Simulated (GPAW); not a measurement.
# Dielectric function and optical constants of RbBr, part 2 of 2

Wanted: where RbBr starts to absorb, how strongly, and its refractive index. The cell comes from an older database entry, whose edges can differ from later determinations, mostly by under a per cent.

GPAW 26.7.0; DFT, PBE, plane-wave PAW (GPAW data sets), scalar-relativistic, RPA, optical limit.

So far. Step 2 (Ground state): There is a gap, 4.37 eV on this mesh (points off the mesh can give less), so no carriers' term is needed.

The database entry behind the starting cell differs from later determinations by our own check (about 0.5 % short), so it need not match the best structure at ambient conditions.

## 4. Dielectric function, RPA

Transitions between filled and empty bands, summed over the zone, give the optical response, so mesh, band count and broadening shape it.

The induced potential is part of this response.

This step: DFT, PBE, plane-wave PAW (GPAW data sets), scalar-relativistic, RPA, optical limit (GPAW 26.7.0).

df.py

```python
from gpaw.response.df import DielectricFunction

df = DielectricFunction('full.gpw', frequencies={'type': 'nonlinear', 'domega0': 0.03, 'omega2': 8},
                        ecut=50,
                        eta=0.15,
                        nbands=66,
                        txt='df.txt')
for direction in ['x']:
    df.get_dielectric_function(xc='RPA', direction=direction, filename=f'df_{direction}.csv')
```

Run with:

```bash
OMP_NUM_THREADS=1 python df.py
```

Numbers of over 12 decimals in the logs are rounded to 6 here.

Log:

```text
Using integrator: PointIntegrator
NonLinearFrequencyDescriptor(from 0.000 to 73.623 eV, 511 points)
Nonperiodic BCs:  [False False False]
Using integrator: PointIntegrator
NonLinearFrequencyDescriptor(from 0.000 to 73.623 eV, 511 points)
Nonperiodic BCs:  [False False False]

Calculating chi0 body with:
    Ground state adapter containing:
    Number of spins: 1
    Number of kpoints: 729
    Number of irreducible kpoints: 35
    Number of completely occupied states: 8
    Number of partially occupied states: 8

    Linear response parametrization:
    q_c: [0.0, 0.0, 0.0]
    Number of frequency points: 511
    Planewave cutoff: 50.0
    Number of bands: 66
    Number of planewaves: 59
    Broadening (eta): 0.15

Integrating chi0 body.

Symmetries of q_c:
    Direct symmetries (Uq -> q): 48
    Indirect symmetries (TUq -> q): 0
In total 48 allowed symmetries.

35 groups of equivalent kpoints. 95.198903% reduction.

Integral kind: spectral function

Calculating chi0 optical extensions with:
    Ground state adapter containing:
    Number of spins: 1
    Number of kpoints: 729
    Number of irreducible kpoints: 35
    Number of completely occupied states: 8
    Number of partially occupied states: 8

    Linear response parametrization:
    Number of frequency points: 511
    Planewave cutoff: 50.0
    Number of bands: 66
    Number of planewaves: 59
    Broadening (eta): 0.15
Integrating chi0 head and wings.

Symmetries of q_c:
    Direct symmetries (Uq -> q): 48
    Indirect symmetries (TUq -> q): 0
In total 48 allowed symmetries.

35 groups of equivalent kpoints. 95.198903% reduction.

Integral kind: spectral function wings
```

Run time: 15 s. Hardware: 1 thread of Arm Neoverse V1, shared host; peak memory 0.3 GiB.

Numbers from this step:

```
electronic dielectric constant ε∞, mean over x, y and z (by symmetry where fewer were run) : 2.354
main peak of Im epsilon, first axis                                                        : 7.251 eV
centre of weight of the strongest loss peak in the window                                  : 11.70 eV
```

Some rows of df_x.csv (energy; Re and Im without local fields; Re and Im with them):

```text
0.000000, 2.814276, 0.000000, 2.354277, 0.000000
0.429336, 2.818900, 0.003249, 2.357541, 0.002294
0.878195, 2.833861, 0.006812, 2.368104, 0.004811
1.347938, 2.861454, 0.010937, 2.387601, 0.007732
1.840057, 2.905317, 0.016035, 2.418632, 0.011354
2.356191, 2.971470, 0.022855, 2.465540, 0.016235
2.898142, 3.070750, 0.033024, 2.536261, 0.023611
3.467895, 3.225849, 0.051165, 2.647852, 0.037138
4.067647, 3.502774, 0.103697, 2.852452, 0.079148
4.699832, 3.906176, 0.588767, 3.141024, 0.494189
5.367152, 4.115346, 1.046864, 3.194590, 0.829675
6.072622, 4.397613, 2.111498, 3.311668, 1.356882
6.819608, 3.606747, 3.369069, 3.061618, 2.080657
7.611886, 1.770490, 2.858540, 1.665127, 2.149373
8.453705, 2.774505, 2.178881, 2.039935, 1.176224
9.349861, 0.779450, 3.793080, 1.953854, 2.472634
10.305790, -0.223451, 1.835739, 0.545889, 2.181275
11.327680, 0.743467, 0.874773, 0.547352, 0.966647
12.422601, 1.133232, 1.040486, 0.926135, 0.739300
13.598673, 1.827121, 0.679217, 1.149699, 0.349237
```

Values under the direct gap are tails of Lorentzian lines. Table of Im ε, E ∥ x by photon energy; read off at these points:

photon energy (eV), Im ε, E ∥ x and a bar:
```
    0.000       0.00 
    0.250       0.00 
    0.500       0.00 
    0.750       0.00 
    1.000       0.01 
    1.250       0.01 
    1.500       0.01 
    1.750       0.01 
    2.000       0.01 
    2.250       0.02 
    2.500       0.02 
    2.750       0.02 
    3.000       0.03 
    3.250       0.03 
    3.500       0.04 
    3.750       0.05 #
    4.000       0.07 #
    4.250       0.13 #
    4.500       0.23 ##
    4.750       0.54 ######
    5.000       0.43 #####
    5.250       0.67 #######
    5.500       0.81 #########
    5.750       0.72 ########
    6.000       1.26 ##############
    6.250       1.47 ################
    6.500       1.46 ################
    6.750       1.94 #####################
    7.000       2.11 #######################
    7.250       2.81 ##############################
    7.500       2.07 ######################
    7.750       1.88 ####################
    8.000       1.28 ##############
    8.250       1.23 #############
    8.500       1.20 #############
    8.750       1.37 ###############
    9.000       1.98 #####################
    9.250       2.31 #########################
    9.500       2.37 #########################
    9.750       2.61 ############################
    9.820       2.71 #############################
   10.000       2.41 ##########################
   10.250       2.21 ########################
   10.500       1.83 ####################
   10.750       1.41 ###############
   11.000       1.21 #############
   11.250       1.00 ###########
   11.500       0.93 ##########
   11.750       0.89 #########
   12.000       0.76 ########
   12.250       0.68 #######
   12.500       0.81 #########
   12.750       0.70 ########
   13.000       0.57 ######
   13.250       0.44 #####
   13.500       0.35 ####
   13.750       0.39 ####
```

Re ε, E ∥ x against photon energy:

photon energy (eV), Re ε, E ∥ x and a bar:
```
      0.0       2.35 ####################
      0.5       2.36 ####################
      1.0       2.37 ####################
      1.5       2.40 ####################
      2.0       2.43 #####################
      2.5       2.48 #####################
      3.0       2.55 ######################
      3.5       2.66 #######################
      4.0       2.82 ########################
      4.5       3.09 ###########################
      5.0       3.09 ###########################
      5.5       3.06 ###########################
      6.0       3.43 ##############################
      6.5       3.12 ###########################
      7.0       2.91 #########################
      7.5       1.75 ##############
      8.0       1.58 #############
      8.5       2.09 #################
      9.0       2.39 ####################
      9.5       1.67 #############
     10.0       0.80 #####
     10.5       0.24 
     11.0       0.34 #
     11.5       0.62 ####
     12.0       0.68 ####
     12.5       0.91 ######
     13.0       0.78 #####
     13.5       1.06 ########
```

The loss function −Im 1/ε at q → 0, E ∥ x has structure finer than the step of the table below, so its rows give means over 0.5 eV, whole bins alone (the curve runs from 0 to 14.0 eV). Peaks (eV: height): 7.85: 0.376, 11.25: 0.801, 12.67: 0.652.

Values under the direct gap are tails of Lorentzian lines. The loss function −Im 1/ε at q → 0, E ∥ x by energy loss; means over each step:

| energy loss (eV) | loss function −Im 1/ε at q → 0, E ∥ x |
| --- | --- |
| 0.5 | 4.8e-4 |
| 1.0 | 9.9e-4 |
| 1.5 | 0.00153 |
| 2.0 | 0.00216 |
| 2.5 | 0.00292 |
| 3.0 | 0.00392 |
| 3.5 | 0.00548 |
| 4.0 | 0.00934 |
| 4.5 | 0.0285 |
| 5.0 | 0.0507 |
| 5.5 | 0.0735 |
| 6.0 | 0.0921 |
| 6.5 | 0.124 |
| 7.0 | 0.168 |
| 7.5 | 0.286 |
| 8.0 | 0.316 |
| 8.5 | 0.211 |
| 9.0 | 0.201 |
| 9.5 | 0.270 |
| 10.0 | 0.362 |
| 10.5 | 0.542 |
| 11.0 | 0.739 |
| 11.5 | 0.750 |
| 12.0 | 0.702 |
| 12.5 | 0.584 |
| 13.0 | 0.575 |
| 13.5 | 0.304 |

The refractive index n and extinction k by photon energy:

| photon energy (eV) | n | k |
| --- | --- | --- |
| 0.0 | 1.53 | 0 |
| 0.5 | 1.54 | 8.7e-4 |
| 1.0 | 1.54 | 0.00180 |
| 1.5 | 1.55 | 0.00283 |
| 2.0 | 1.56 | 0.00408 |
| 2.5 | 1.58 | 0.00568 |
| 3.0 | 1.60 | 0.00796 |
| 3.5 | 1.63 | 0.0117 |
| 4.0 | 1.68 | 0.0208 |
| 4.5 | 1.76 | 0.0653 |
| 5.0 | 1.76 | 0.121 |
| 5.5 | 1.76 | 0.229 |
| 6.0 | 1.88 | 0.336 |
| 6.5 | 1.81 | 0.403 |
| 7.0 | 1.80 | 0.584 |
| 7.5 | 1.49 | 0.693 |
| 8.0 | 1.34 | 0.477 |
| 8.5 | 1.50 | 0.399 |
| 9.0 | 1.66 | 0.597 |
| 9.5 | 1.51 | 0.786 |
| 10.0 | 1.29 | 0.933 |
| 10.5 | 1.02 | 0.896 |
| 11.0 | 0.896 | 0.677 |
| 11.5 | 0.933 | 0.500 |
| 12.0 | 0.924 | 0.411 |
| 12.5 | 1.03 | 0.391 |
| 13.0 | 0.933 | 0.306 |
| 13.5 | 1.04 | 0.167 |

The reflectivity at normal incidence, E ∥ x by photon energy; read off at these points:

| photon energy (eV) | reflectivity at normal incidence, E ∥ x (%) |
| --- | --- |
| 0.00 | 4.45 |
| 0.50 | 4.46 |
| 1.00 | 4.52 |
| 1.50 | 4.62 |
| 2.00 | 4.78 |
| 2.50 | 4.99 |
| 3.00 | 5.30 |
| 3.50 | 5.74 |
| 4.00 | 6.44 |
| 4.50 | 7.61 |
| 5.00 | 7.79 |
| 5.50 | 8.28 |
| 6.00 | 10.6 |
| 6.50 | 10.2 |
| 7.00 | 12.0 |
| 7.27 | 14.7 |
| 7.50 | 10.8 |
| 8.00 | 6.05 |
| 8.50 | 6.39 |
| 9.00 | 10.6 |
| 9.50 | 12.7 |
| 10.00 | 15.6 |
| 10.50 | 16.4 |
| 11.00 | 11.6 |
| 11.50 | 6.39 |
| 12.00 | 4.53 |
| 12.50 | 3.59 |
| 13.00 | 2.56 |
| 13.50 | 0.709 |

From ε follow the optical constants at some laser and lamp lines:

| wavelength (nm) | n | k | R (%) | 1/α |
| --- | --- | --- | --- | --- |
| 1550 | 1.54 | 0.001 | 4.5 | 87 µm |
| 800 | 1.55 | 0.003 | 4.6 | 22 µm |
| 532 | 1.57 | 0.005 | 4.9 | 8.3 µm |
| 405 | 1.60 | 0.008 | 5.3 | 3.9 µm |
| 308 | 1.68 | 0.022 | 6.5 | 1.1 µm |
| 248 | 1.76 | 0.121 | 7.8 | 163 nm |
| 193 | 1.80 | 0.399 | 10.0 | 39 nm |

Below the direct gap, k and the depth come from the tails of the Lorentzian lines, not from transitions.

Rows near the edge hang on the gap, which this functional as a rule makes too small, and phonon-assisted absorption is left out.

## 5. What came out

| Property | Result |
| --- | --- |
| electronic dielectric constant ε∞, mean over x, y and z (by symmetry where fewer were run) (RPA) | 2.35 |
| main peak of Im epsilon, first axis | 7.25 eV |
| centre of weight of the strongest loss peak in the window, first axis | 11.7 eV |

**Reading.** At this level (PBE, RPA) RbBr has ε∞ = 2.35 and n = 1.54 at 1550 nm, and Im ε peaks at 7.3 eV. On the mesh the gap is 4.37 eV and the least direct gap 4.37 eV. Local fields change the static value along x from 2.81 to 2.35 (-16 %). Distinct maxima of Im ε, read by a parabola through the highest points, lie at 5.42 eV (0.85), 7.25 eV (2.8), 9.37 eV (2.5) and 9.84 eV (2.7). Excitons and phonon-assisted transitions are missing; PBE gaps are as a rule too small, which pulls the onset down and ε∞ up. The sum runs over mesh points, so small or evenly spaced maxima can still be ripples of the mesh.

[Machine, clock and banner lines and Python warnings are left out of the logs.]

[Logs are printed without paths, hosts, clocks, repeated set-up lines and the standing remarks that a program may print on its own settings, such as how far it seeks lower states.]

[Hosts, paths, dates, database ids (printed as entryN), source tags and the programs' standing remarks are cut or masked in the printed files.]
